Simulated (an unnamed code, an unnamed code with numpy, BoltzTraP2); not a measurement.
# BAs: deformation potentials from strained cells, part 2 of 2

Wanted: volume and shear deformation potentials of BAs, with elastic constants from the same runs.

unnamed code; DFT LDA, scalar-relativistic, plane waves, PAW.

So far. Step 7 (Strained cell: along z, -0.5 %): The run ends at a pressure of -3.27 GPa.

### 8. Strained cell: shear along [111], +0.5 % (continued)

From the run's Fermi level; bands 1 to 9 are filled. Levels at the listed points:

```csv
k1,k2,k3,band 7 (eV),band 8 (eV),band 9 (eV),band 10 (eV),band 11 (eV),band 12 (eV)
0,0.4003,0.4003,-7.841,-4.506,-4.358,0.5326,1.62,9.707
0.4003,0,0.4003,-7.841,-4.506,-4.358,0.5326,1.62,9.707
0.4003,0.4003,0,-7.841,-4.506,-4.358,0.5326,1.62,9.707
0,0,0,-0.6647,-0.5499,-0.5499,2.48,2.745,2.745
```

### 9. Strained cell: shear along [111], -0.5 %

The opposite sign, so that central differences cancel the even orders.

The cell differs from the one that the last finished run ended in (a 3.395 → 3.361 Å, b 3.395 → 3.361 Å, c 3.395 → 3.361 Å, α 59.3 → 60.7°, β 59.3 → 60.7°, γ 59.3 → 60.7°).

input.yaml

```yaml
crystal:
  lattice:
    - [-0.023885, 2.3765575, 2.3765575]
    - [2.3765575, -0.023885, 2.3765575]
    - [2.3765575, 2.3765575, -0.023885]
  atoms:
    - { symbol: B, position: [0.0, 0.0, 0.0] }
    - { symbol: As, position: [0.75, 0.75, 0.75] }
kpoints:
  mp_grid: { grid: [8, 8, 8] }
hamiltonian:
  xc: lda
scf:
  occupations: { method: gaussian, width: 0.01 }
  n_extra_bands: 8
output:
  forces: true
  stress: true
  eigenvalues: true
  eigenstates:
    kpoints:
      - [0.0, 0.400286844, 0.400286844]
      - [0.400286844, 0.0, 0.400286844]
      - [0.400286844, 0.400286844, 0.0]
      - [0.0, 0.0, 0.0]
  write_potential: true
  volumetric_format: npy
relax:
  adjacent_minimum: "off"
  f_tol: 0.002
  max_steps: 30
```

Command:

```bash
dft run input.yaml --threads 4 --pin off --max-ram 9216MiB --backend cpu --events-out ev --progress --plain --runs-dir out
```

Numbers of over 12 decimals in the logs are rounded to 6 here.

What it wrote:

```text
[...]
Crystal: 2 atoms, lattice volume = 27.250 Å³
Basis set: ecut = 420 eV, 531 PW (Γ)
Bands: 17, of which v1, the nominal top of the filled ones, is band 9 counted from 1 (8 counted from 0)
Symmetry: 6 space group operations
[...]
k-points: 65 of 512 (time reversal used)
[...]
k-point 64: bands = [... 5 lower, -1.5952, 2.1122, 8.9288, 8.9288, 13.3190, 15.5230, 15.5230, 19.4752, ... 4 higher]
--- Relaxed structure (4 steps of the walk, 4 accepted, 0 SCFs on fresh bases) ---
  F+E_penalty+E_count = -4923.51325652 eV   max|allowed force component| = 1.404e-4 eV/Å
  atoms:
    - { symbol: B, position: [0.000441504, 0.000441504, 0.000441504] }
    - { symbol: As, position: [0.749558, 0.749558, 0.749558] }
[key lines of the parts left out:]
SCF converged after 2 iterations
Free energy (F): -4923.513257 eV
Fermi energy:    11.447886 eV
P = ⅓ Tr σ = -3.8960 GPa (-38.960 kbar)
```

It took 3 s on 4 threads of Arm Neoverse V1, shared host; peak memory 0.34 GiB; 10 s of CPU time.

From the run's Fermi level; bands 1 to 9 are filled. Levels at the listed points:

| k1 | k2 | k3 | band 7 (eV) | band 8 (eV) | band 9 (eV) | band 10 (eV) | band 11 (eV) | band 12 (eV) |
| --- | --- | --- | --- | --- | --- | --- | --- | --- |
| 0 | 0.4003 | 0.4003 | -7.858 | -4.525 | -4.374 | 0.5147 | 1.603 | 9.674 |
| 0.4003 | 0 | 0.4003 | -7.858 | -4.525 | -4.374 | 0.5147 | 1.603 | 9.674 |
| 0.4003 | 0.4003 | 0 | -7.858 | -4.525 | -4.374 | 0.5147 | 1.603 | 9.674 |
| 0 | 0 | 0 | -0.6424 | -0.6424 | -0.532 | 2.571 | 2.571 | 2.767 |

The relaxation ends 0.2 meV an atom lower, with a largest force component of 1.4e-4 eV/Å.

### 10. Deformation potentials

Levels of different cells share no zero. Differences between bands need none; single edges are taken against the potential at the nuclei and a deep semicore band.

This step: DFT LDA, scalar-relativistic, plane waves, PAW (unnamed code with numpy post-processing).

This step gave:

```yaml
bulk_modulus: 131 GPa
conduction_volume_potential: -0.461 eV, from the deepest semicore band
valence_volume_potential: -1.328 eV, from the deepest semicore band
c11: 269.7 GPa
c12: 61.4 GPa
c44: 147.6 GPa
shear_deformation_potential_b: -3.225 eV (Bir-Pikus, valence band at Γ)
shear_deformation_potential_d: -4.333 eV (Bir-Pikus, valence band at Γ)
u_of_the_delta_valleys: 12.98 eV, Herring-Vogt Xi_u of that conduction valley
effective_acoustic_potentials: 8.23, 6.93 eV, electrons and holes, as the scattering model takes them: the volume part, with a shear part where a uniaxial potential or b and d were obtained; below cubic symmetry the r.m.s. over the strain directions that were run, each counted once
volume_deformation_potential_of_the_gap: 0.866 eV, dE_gap/dlnV
pressure_coefficient_of_the_gap: -6.6 meV/GPa
```

Central differences at +-0.005; hydro per unit volume strain; trig: xy = yz = xz; mean over a degenerate set; potential at the nuclei: smooth potential under a Gaussian of 0.2 Å, mean over atoms; neither reference gives absolute potentials. Deformation, by row:

```csv
strain,band,point,kx (Å⁻¹),ky (Å⁻¹),kz (Å⁻¹),"dE/d(strain), from the electrostatic potential at the nuclei (eV)",the same from the deepest semicore band (eV),lowest branch less the mean (eV),highest branch less the mean (eV)
hydro,conduction,Γ-X 0.80,1.053,0,0,1.558,-0.461,-,-
hydro,valence,Γ,0,0,0,0.691,-1.328,0,0
zz,conduction,Γ-X 0.80,1.053,0,0,-2.772,-4.779,-,-
zz,conduction,Γ-X 0.80,0,0,1.053,10.21,8.204,-,-
zz,valence,Γ,0,0,0,0.689,-1.318,-6.45,3.225
trig,conduction,Γ-X 0.80,1.053,0,0,0.053,0.048,-,-
trig,valence,Γ,0,0,0,0.007,0.002,-15.01,7.505
```

One per cent more volume, by uniform scaling, moves the gap of 1.13 eV by +9 meV.

### 11. Summary of results

| Quantity | Value |
| --- | --- |
| bulk modulus | 131 GPa |
| conduction volume potential | -0.461 eV, from the deepest semicore band |
| valence volume potential | -1.328 eV, from the deepest semicore band |
| C11 | 269.7 GPa |
| C12 | 61.4 GPa |
| C44 | 147.6 GPa |
| shear deformation potential b | -3.225 eV (Bir-Pikus, valence band at Γ) |
| shear deformation potential d | -4.333 eV (Bir-Pikus, valence band at Γ) |
| Ξu of the Δ valleys | 12.98 eV, Herring-Vogt Xi_u of that conduction valley |
| effective acoustic potentials | 8.23, 6.93 eV, electrons and holes, as the scattering model takes them: the volume part, with a shear part where a uniaxial potential or b and d were obtained; below cubic symmetry the r.m.s. over the strain directions that were run, each counted once |
| volume deformation potential of the gap | 0.866 eV, dE_gap/dlnV |
| pressure coefficient of the gap | -6.6 meV/GPa |

The gap changes by 0.87 eV per unit of uniform volume strain, and by -7 meV per GPa of hydrostatic pressure. Uniform shrinking of the cell narrows the gap. A stretch along a cube axis splits the equivalent conduction valleys, which repopulates them and changes the conductivity mass. Differences between bands need no reference. Shifts of a single edge depend on the reference, and neither one used here is absolute. Spin–orbit coupling is left out, which can shift and split bands of the heavier elements. The cell is held at the given size, where this functional leaves a pressure of -3.9 GPa; gaps, masses and elastic constants belong to that cell.

[Launcher and loader lines and one remark on files are left out of these logs.]

[Logs are printed without paths, hosts, clocks, repeated set-up lines and the standing remarks that a program may print on its own settings, such as how far it seeks lower states.]

[Hosts, paths, dates, database ids (printed as entryN), source tags and the programs' standing remarks are cut or masked in the printed files.]
